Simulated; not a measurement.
# Anharmonic phonons and stability of InAs (F-43m), part 3 of 3

Aim: the vibrations and stability of InAs with thermal and zero-point motion included.

DFT PBEsol, scalar-relativistic, plane waves, PAW; PAW set soft_1.

So far. Step 2 (A first coarse run): The start is under 1.6 GPa at this level and looks like a metal on this mesh. Step 4 (Tight relaxation): The residual pressure is 0.0080 GPa, small enough for phonons. The relaxed cell has a = 6.087 Å (conventional setting).

The database entry behind the starting cell differs from later determinations by our own check (about 0.4 % short), so it need not match the best structure at ambient conditions.

### Step 5. Sampling the crystal at temperature (continued)

300 K; each column in its own order of rank; one wavevector of each set of like ones; translations left out; no LO-TO term. Modes at 300K, by row:

| q1 | q2 | q3 | rank | harmonic (cm⁻¹) | gaussian (cm⁻¹) | gaussian error (cm⁻¹) | hessian (cm⁻¹) | hessian error (cm⁻¹) | path integral (cm⁻¹) | path integral error (cm⁻¹) |
| --- | --- | --- | --- | --- | --- | --- | --- | --- | --- | --- |
| 0 | 0 | 0 | 1 | 206.4 | 205.4 | 0.6 | 198 | 0.7 | 196.6 | 0.9 |
| 0 | 0 | 0 | 2 | 206.4 | 205.4 | 0.6 | 198 | 0.7 | 196.6 | 0.9 |
| 0 | 0 | 0 | 3 | 206.4 | 205.4 | 0.6 | 198 | 0.7 | 196.6 | 0.9 |
| 0 | 0 | 0.5 | 1 | 40.7 | 40.3 | 0.1 | 39.4 | 0.1 | 39.4 | 0.1 |
| 0 | 0 | 0.5 | 2 | 40.7 | 40.3 | 0.1 | 39.4 | 0.1 | 39.4 | 0.1 |
| 0 | 0 | 0.5 | 3 | 147.2 | 145.7 | 0.2 | 143.4 | 0.2 | 143 | 0.3 |
| 0 | 0 | 0.5 | 4 | 200.3 | 198.2 | 0.1 | 195.9 | 0.1 | 195.3 | 0.3 |
| 0 | 0 | 0.5 | 5 | 209.2 | 207.3 | 0.1 | 201.9 | 0.2 | 200.4 | 0.6 |
| 0 | 0 | 0.5 | 6 | 209.2 | 207.3 | 0.1 | 201.9 | 0.2 | 200.4 | 0.6 |
| 0 | 0.5 | 0.5 | 1 | 48.6 | 48.6 | 0.1 | 46.8 | 0.1 | 46.7 | 0.1 |
| 0 | 0.5 | 0.5 | 2 | 48.6 | 48.6 | 0.1 | 46.8 | 0.1 | 46.7 | 0.1 |
| 0 | 0.5 | 0.5 | 3 | 164.5 | 162.7 | 0.2 | 160.5 | 0.6 | 160.1 | 0.4 |
| 0 | 0.5 | 0.5 | 4 | 191.9 | 189.8 | 0.2 | 187.7 | 0.2 | 187.4 | 0.4 |
| 0 | 0.5 | 0.5 | 5 | 209.8 | 208 | 0.1 | 204 | 0.1 | 202.9 | 0.5 |
| 0 | 0.5 | 0.5 | 6 | 209.8 | 208 | 0.1 | 204 | 0.1 | 202.9 | 0.5 |

800 K; each column in its own order of rank; one wavevector of each set of like ones; translations left out; no LO-TO term. Modes at 800K, by row:

| q1 | q2 | q3 | rank | harmonic (cm⁻¹) | gaussian (cm⁻¹) | gaussian error (cm⁻¹) | hessian (cm⁻¹) | hessian error (cm⁻¹) | path integral (cm⁻¹) | path integral error (cm⁻¹) |
| --- | --- | --- | --- | --- | --- | --- | --- | --- | --- | --- |
| 0 | 0 | 0 | 1 | 206.4 | 202.2 | 0.5 | 185.4 | 1.5 | - | - |
| 0 | 0 | 0 | 2 | 206.4 | 202.2 | 0.5 | 185.4 | 1.5 | - | - |
| 0 | 0 | 0 | 3 | 206.4 | 202.2 | 0.5 | 185.4 | 1.5 | - | - |
| 0 | 0 | 0.5 | 1 | 40.7 | 39.3 | 0.5 | 37 | 0.6 | - | - |
| 0 | 0 | 0.5 | 2 | 40.7 | 39.3 | 0.5 | 37 | 0.6 | - | - |
| 0 | 0 | 0.5 | 3 | 147.2 | 143.2 | 0.3 | 137.6 | 0.6 | - | - |
| 0 | 0 | 0.5 | 4 | 200.3 | 194.8 | 0.6 | 188.8 | 1 | - | - |
| 0 | 0 | 0.5 | 5 | 209.2 | 203.5 | 0.4 | 190.6 | 1 | - | - |
| 0 | 0 | 0.5 | 6 | 209.2 | 203.5 | 0.4 | 190.6 | 1 | - | - |
| 0 | 0.5 | 0.5 | 1 | 48.6 | 48.2 | 0.5 | 43.7 | 0.8 | - | - |
| 0 | 0.5 | 0.5 | 2 | 48.6 | 48.2 | 0.5 | 43.7 | 0.8 | - | - |
| 0 | 0.5 | 0.5 | 3 | 164.5 | 159.6 | 0.5 | 154.1 | 0.7 | - | - |
| 0 | 0.5 | 0.5 | 4 | 191.9 | 186.8 | 0.3 | 181.3 | 0.8 | - | - |
| 0 | 0.5 | 0.5 | 5 | 209.8 | 204.1 | 0.5 | 194.2 | 1 | - | - |
| 0 | 0.5 | 0.5 | 6 | 209.8 | 204.1 | 0.5 | 194.2 | 1 | - | - |

By temperature, by row:

| T (K) | verdict | pressure (GPa) | error (GPa) | vibrational free energy (eV/cell) | entropy (J/mol-cell/K) | free energy beyond the Gaussian (eV/cell) | mean-square displacement of the first In, sum over three axes, rings (Å²) | rings doubtful |
| --- | --- | --- | --- | --- | --- | --- | --- | --- |
| 0 | stable | 0.1753 | 0.0056 | 0.05282 | 0 | -4.29e-5 | 0.005297 | false |
| 100 | stable | 0.1296 | 0.0031 | 0.03782 | 32.66 | -1.52e-4 | 0.01489 | false |
| 300 | stable | 0.1568 | 0.011 | -0.08512 | 79.78 | -0.00119 | 0.04385 | false |
| 800 | stable | 0.3489 | 0.028 | -0.644 | 128.5 | - | - | - |

Lowest frequency on the supercell's wavevectors (translations apart) against temperature:

| temperature (K) | harmonic (cm⁻¹) | gaussian (cm⁻¹) | hessian (cm⁻¹) | path integral (cm⁻¹) |
| --- | --- | --- | --- | --- |
| 0 | 40.7 | 40.2 | 40.1 | 40.1 |
| 100 | 40.7 | 40.4 | 40.1 | 40.0 |
| 300 | 40.7 | 40.3 | 39.4 | 39.4 |
| 800 | 40.7 | 39.3 | 37.0 | - |

Free-energy Hessian at 800 K, interpolated by phonopy, no LO-TO term. Phonon branches along the path, in cm⁻¹:

| point | branch 1 | branch 2 | branch 3 | branch 4 | branch 5 | branch 6 |
| --- | --- | --- | --- | --- | --- | --- |
| Γ | 0 | 0 | 0 | 185 | 185 | 185 |
| halfway | 34 | 34 | 100 | 189 | 190 | 190 |
| X | 44 | 44 | 154 | 181 | 194 | 194 |
| halfway | 43 | 57 | 150 | 179 | 194 | 197 |
| U | 42 | 78 | 139 | 176 | 193 | 201 |
| jump to K | 42 | 78 | 139 | 176 | 193 | 201 |
| halfway | 29 | 54 | 98 | 188 | 188 | 193 |
| Γ | 0 | 0 | 0 | 185 | 185 | 185 |
| halfway | 26 | 26 | 91 | 188 | 188 | 190 |
| L | 37 | 37 | 138 | 189 | 191 | 191 |
| halfway | 43 | 72 | 132 | 179 | 192 | 199 |
| W | 58 | 79 | 136 | 173 | 198 | 199 |
| halfway | 51 | 62 | 146 | 177 | 196 | 197 |
| X | 44 | 44 | 154 | 181 | 194 | 194 |

The phonon branches as a text plot (rows in cm⁻¹):

```
    197 |          *************                    *************
    189 |**********      ******************************
    181 |          ******   ****                    ****     ****
    172 |                ***                            *****
    164 |
    155 |            **                                        **
    147 |          **  **                                    **
    139 |         *      **                      ****    ****
    130 |                  *                    *    ****
    122 |       **          **                 *
    113 |                     **
    105 |                                    **
     97 |     **                *
     88 |                  *                *
     80 |    *            * **   **                    *****
     71 |                *    **           *          *     *
     63 |               *                            *       *
     55 |  **          *        *  **               *   *******
     46 |          ********              **           **      ***
     38 |     *****        ***** **            *******
     29 | *  *                  *    *      ***
     21 |  **                    ****   *  *
     13 | *                        ***   **
      4 |*                           ****
         Γ           X  U|K            Γ         L        W     X
```

The highest branch reaches 202 cm⁻¹ on this path, between K and Γ. No branch goes imaginary on this path.

### Step 6. Summary of results

```json
{
 "0 K": "stable; softest mode 40.1 cm⁻¹ (harmonic 40.7); pressure 0.175 GPa",
 "100 K": "stable; softest mode 40.1 cm⁻¹ (harmonic 40.7); pressure 0.130 GPa",
 "300 K": "stable; softest mode 39.4 cm⁻¹ (harmonic 40.7); pressure 0.157 GPa",
 "800 K": "stable; softest mode 37.0 cm⁻¹ (harmonic 40.7); pressure 0.349 GPa"
}
```

**Reading.** At fixed cell InAs is judged stable at 0 K, stable at 100 K, stable at 300 K and stable at 800 K. The crystal is harmonically stable on these wavevectors; at fixed cell its lowest frequency is 40.7 cm⁻¹ in the harmonic picture and 37.0 cm⁻¹ from the free energy at 800 K. At 800 K the largest relative shift among harmonically stable modes above 20 cm⁻¹ that exceeds three times its error is at q = (0, 0, 0): 206 cm⁻¹ becomes 185 ± 1.5 cm⁻¹, matching modes by rank. The pressure column includes 0.022 GPa of the lattice at rest on the supercell's coarser k-mesh; in the Gaussian the ions' motion adds +0.33 GPa at 800 K, from the supercell's own modes alone. The path-integral sampling failed its own checks at 800 K, so those columns are empty. The path-integral figures under 0 K were sampled at 5.4 K. The cell is held fixed, the 16-atom supercell samples only its own wavevectors, and linewidths are not included; the verdicts are statistical. The PAW files were made for PBE and are used here under another functional, for which the program regenerates the frozen cores. This functional closes the gap of a crystal that is a semiconductor, so the runs use smearing; on a Γ-centred mesh partly filled states at the band edge can then soften the optical modes and make the results hang on the k-mesh, which was not tested here.

Wall times in the study that this comes from, which may hold more runs than are used here (PBEsol, InAs, cutoff 420 eV), all on 4 threads of Arm Neoverse V1, shared host:

| run | atoms | k-mesh | supercell | runs | wall time |
| --- | --- | --- | --- | --- | --- |
| SCF | 2 | 6×6×6 | – | 1 | 1.2 s |
| cell relaxation | 2 | 12×12×12 | – | 2 | 5.7 to 8 s each |
| finite-displacement phonons, self-consistent phonons and interpolated qmesh | 2 in the unit cell | 8×8×8 | 2×2×2 | 1 | 70 min |

[Logs are printed without paths, hosts, clocks, repeated set-up lines and the standing remarks that a program may print on its own settings, such as how far it seeks lower states.]

[Hosts, paths, dates, database ids (printed as entryN), source tags and the programs' standing remarks are cut or masked in the printed files.]

[A step with changed settings may run another functional than the one named; its input shows which.]

[Pressures of single members of a volume series are the stress at the run's cutoff; with an incomplete basis they can lie off −dE/dV of the same runs, and they are not shown converged.]
